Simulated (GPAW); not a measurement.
# SnBi2Te4 (R-3m): changed settings of a GW run in GPAW

A base run on SnBi2Te4 (R-3m), then changed inputs.

Program: GPAW 26.7.0. Level of theory: LDA and many-body steps on it, plane waves. Results are calculated unless marked as measured.

### Step 1. Starting point

It takes space group R-3m (No. 166, trigonal). Conventional cell: a = 4.439 Å, b = 4.439 Å, c = 43.366 Å, α = 90.00°, β = 90.00°, γ = 120.00°. Nearest to Sn lie 6 Te at 3.17 Å. Nearest to Bi lie 6 Te at 3.07 to 3.29 Å. Nearest to Te lie 3 Bi at 3.07 Å. Nearest to Te lie 3 Sn at 3.17 Å and 3 Bi at 3.29 Å. Farther neighbours and most contacts between anions are not listed.

Coordinates:

```
Sn Bi Te
1.0
     2.21953    1.28145   14.45529
    -2.21953    1.28145   14.45529
     0.00000   -2.56290   14.45529
Sn Bi Te
1 2 4
Cartesian
  0.0000 0.0000 0.0000
  0.0000 0.0000 24.9933
  0.0000 0.0000 18.3726
  0.0000 0.0000 37.7550
  0.0000 0.0000 30.7700
  0.0000 0.0000 12.5959
  0.0000 0.0000 5.6109
```

The cell and positions are those that the Materials Project relaxed with its own functionals (PBE, PBE+U or r2SCAN), kept fixed. Spin-orbit coupling is left out unless a step names it.

### Step 2. Base

This step: GPAW 26.7.0; G0W0 on LDA, plane waves, PAW.

Now the one-shot GW correction: screening in the RPA, then the self-energy of the levels asked for.

run.py

```python
import json
import numpy as np
from gpaw.mpi import world
from gpaw.response.g0w0 import G0W0

gw = G0W0('full.gpw',
    filename='gw',
    kpts=[0, 12],
    bands=(32, 36),
    ecut=30,
    nbands=92,
    integrate_gamma='WS',
    ppa=True)
gw.calculate()
res = {mode: {k: v for k, v in r.items() if k != 'sigma_eskwn'}
       for mode, r in gw.all_results.items()}

if world.rank == 0:
    with open('result.json', 'w') as f:
        json.dump(res, f, default=lambda x: x.tolist())
```

Command:

```console
$ mpirun -n 4 gpaw python run.py
```

Numbers of over 12 decimals in the logs are rounded to 6 here.

Output:

```text
Using integrator: PointIntegrator
FrequencyGridDescriptor(from 0.000+0.000j to 0.000+27.211j eV, 2 points)
Nonperiodic BCs:  [False False False]
Using integrator: PointIntegrator
FrequencyGridDescriptor(from 0.000+0.000j to 0.000+27.211j eV, 2 points)
Nonperiodic BCs:  [False False False]
  ___  _ _ _
 |   || | | |
 | | || | | |
 |__ ||_____|
 |___|

BZ k-points: Symmetries present (total): 12

  [... matrices ...]
64 k-points: 4 x 4 x 4 Monkhorst-Pack grid + [1/8,1/8,1/8]
13 k-points in the irreducible part of the Brillouin zone
       k-points in crystal coordinates                weights
   0:     0.00000000    0.00000000    0.00000000          1/64
   1:     0.25000000    0.00000000   -0.25000000          6/64
   2:     0.25000000    0.00000000    0.00000000          6/64
   3:     0.25000000    0.25000000   -0.25000000          6/64
   4:     0.25000000    0.25000000    0.00000000          6/64
   5:     0.25000000    0.25000000    0.25000000          2/64
   6:     0.50000000    0.00000000    0.00000000          3/64
   7:     0.50000000    0.25000000   -0.25000000          6/64
   8:     0.50000000    0.25000000    0.00000000         12/64
   9:     0.50000000    0.25000000    0.25000000          6/64
          ...
  12:     0.50000000    0.50000000    0.50000000          1/64

Distributing spins, k-points and bands (1 x 2 x 4) over 4 processes
Number of blocks: 1

Quasi particle states:
k-points (IBZ indices): [0, 12]
Band range: (32, 36)
  [... matrices ...]
Computational parameters:
Plane wave cut-off: 30 eV
Number of bands: 92
Coulomb cutoff: None
Broadening: 0.1 eV

fxc modes: GW
Kernel: RPA
Using Godby-Needs plasmon-pole approximation:
  Fitting energy: i*E0, E0 = 1.000 Hartree
Summing all q:

Calculating screened Coulomb potential
No Coulomb truncation
FrequencyGridDescriptor(from 0.000+0.000j to 0.000+27.211j eV, 2 points)
Removing empty qpoint cache files...

Calculating chi0 body with:
    Ground state adapter containing:
    Number of spins: 1
    Number of kpoints: 64
    Number of irreducible kpoints: 13
    Number of completely occupied states: 34
    Number of partially occupied states: 34
    Occupied states memory: 193.640625 M / cpu

    Linear response parametrization:
    q_c: [0.0, 0.0, 0.0]
    Number of frequency points: 2
    Planewave cutoff: 30.0
    Number of bands: 92
    Number of planewaves: 73
    Broadening (eta): 1e-06
    comm.size: 4
    kncomm.size: 4
    blockcomm.size: 1

    Memory estimate of potentially large arrays:
        chi0_wGG: 0.162628 M / cpu
Integrating chi0 body.

Symmetries of q_c:
    Direct symmetries (Uq -> q): 12
    Indirect symmetries (TUq -> q): 0
In total 12 allowed symmetries.

  [... matrices ...]
13 groups of equivalent kpoints. 79.6875% reduction.

Integral kind: response function
Integrating chi0 head and wings.

Symmetries of q_c:
    Direct symmetries (Uq -> q): 12
    Indirect symmetries (TUq -> q): 0
In total 12 allowed symmetries.

  [... matrices ...]
13 groups of equivalent kpoints. 79.6875% reduction.

Integral kind: response function wings

Calculating chi0 body with:
    Ground state adapter containing:
    Number of spins: 1
    Number of kpoints: 64
    Number of irreducible kpoints: 13
    Number of completely occupied states: 34
    Number of partially occupied states: 34
    Occupied states memory: 193.640625 M / cpu

    Linear response parametrization:
[... the further q-points ...]

Results:
f:      Occupation numbers
eps:     KS-eigenvalues [eV]
vxc:     KS vxc [eV]
exx:     Exact exchange [eV]
sigma:   Self-energies [eV]
dsigma:  Self-energy derivatives
Z:       Renormalization factors
qp:      QP-energies [eV]

k-point 0 (0): (0.000, 0.000, 0.000)                GW
band       f     eps     vxc     exx   sigma  dsigma       Z      qp
                                                                   GW
  32   1.000   4.181 -14.319 -14.016   0.931  -0.262   0.793   5.159
  33   1.000   4.548 -14.366 -14.866   1.590  -0.275   0.784   5.404
  34   0.000   5.443 -12.762  -9.470  -2.018  -0.259   0.794   6.454
  35   0.000   5.965 -13.117  -9.764  -1.989  -0.264   0.791   7.044

k-point 1 (12): (0.500, 0.500, 0.500)                GW
band       f     eps     vxc     exx   sigma  dsigma       Z      qp
                                                                   GW
  32   1.000   3.983 -14.099 -15.309   2.081  -0.283   0.779   4.662
  33   1.000   4.730 -14.374 -14.594   1.364  -0.273   0.786   5.628
  34   0.000   5.301 -12.755  -9.425  -2.052  -0.254   0.797   6.320
  35   0.000   5.813 -12.951  -9.668  -1.955  -0.262   0.792   6.866
```

Elapsed: 22 min, on 4 MPI ranks of Arm Neoverse V2, shared host; peak memory 16 GiB; 87 min of CPU time.

Numbers from this step:

```
G0W0 gap on the points computed              : 0.6919 eV
least direct G0W0 gap on the computed points : 0.6919 eV
Z at the valence top                         : 0.7857
Z at the conduction bottom                   : 0.7973
starting gap on the mesh                     : 0.5718 eV
k of the valence top                         : 0.5, 0.5, 0.5
k of the conduction bottom                   : 0.5, 0.5, 0.5
```

The gap on the mesh goes from 0.57 eV to 0.69 eV, a correction of +0.12 eV.

### Step 3. Correction for sheets without truncation

Changes to run.py since step 2:

```diff
@@ -9,6 +9,7 @@
     bands=(32, 36),
-    ecut=30,
-    nbands=92,
-    integrate_gamma='WS',
-    ppa=True)
+    ecut=40,
+    nbands=141,
+    integrate_gamma='sphere',
+    ppa=True,
+    q0_correction=True)
 gw.calculate()
```

Command:

```console
$ mpirun -n 4 gpaw python run.py
```

Output:

```text
Using integrator: PointIntegrator
FrequencyGridDescriptor(from 0.000+0.000j to 0.000+27.211j eV, 2 points)
Nonperiodic BCs:  [False False False]
Using integrator: PointIntegrator
FrequencyGridDescriptor(from 0.000+0.000j to 0.000+27.211j eV, 2 points)
Nonperiodic BCs:  [False False False]

--- the script ended with ---
AssertionError
```

It took 12 s on 4 MPI ranks; peak memory 1.4 GiB.

The run stopped with an error after 12 s.

The fault put into this input: correction for sheets without truncation.

### Step 4. The runs together

Times are wall times on 4 MPI ranks of Arm Neoverse V2, shared host, good to a factor of about two.

```
 run   mesh  bands  screening cutoff (eV)  DFT gap (eV)  gap on the mesh (eV)  direct (eV)    time
base  4×4×4     92                     30         0.572                 0.692        0.692  22 min
```

### Step 5. What came out

```yaml
base: 0.692 eV
known_limits: not at the basis limit; model gap, bands may invert with spin-orbit coupling; no spin-orbit coupling
```

In words: Bands and cutoff are finite, so the gap is not at the basis limit. The miss can reach some tenths of an eV and take either sign; the mesh is an error of its own. These stock PAW sets were not made for GW; the filled d or f shell of Te lies in the frozen core, which bears on start and correction. In the G0W0 run levels were corrected at 2 k points alone, so a gap called «on the mesh» is the least over those, and an edge elsewhere would be missed. A denser mesh or path gives a starting gap of 0.49 eV: the GW mesh misses a band edge, so its gaps are not the fundamental one. Mesh or cutoff lie under what a gap needs, so these runs test behaviour and cost; their gaps are not to be quoted. Where an edge is built on 6p states of lead, bismuth or thallium, scalar-relativistic gaps usually stand too wide, by a few tenths to over one eV. With atoms this heavy and so narrow a gap, spin-orbit coupling can invert the bands. These scalar-relativistic gaps are then model values, not to be set against experiment, and a spin-orbit change taken from DFT can't simply be added.

[Paths, hosts, dates, memory and timing lines, banners, echoed tables and standing remarks are left out of the program output.]

[Logs are printed without paths, hosts, clocks, repeated set-up lines and the standing remarks that a program may print on its own settings, such as how far it seeks lower states.]

[Runs of the session that timed out or met a known fault of the program may be left out.]

[Hosts, paths, dates, database ids (printed as entryN), source tags and the programs' standing remarks are cut or masked in the printed files.]
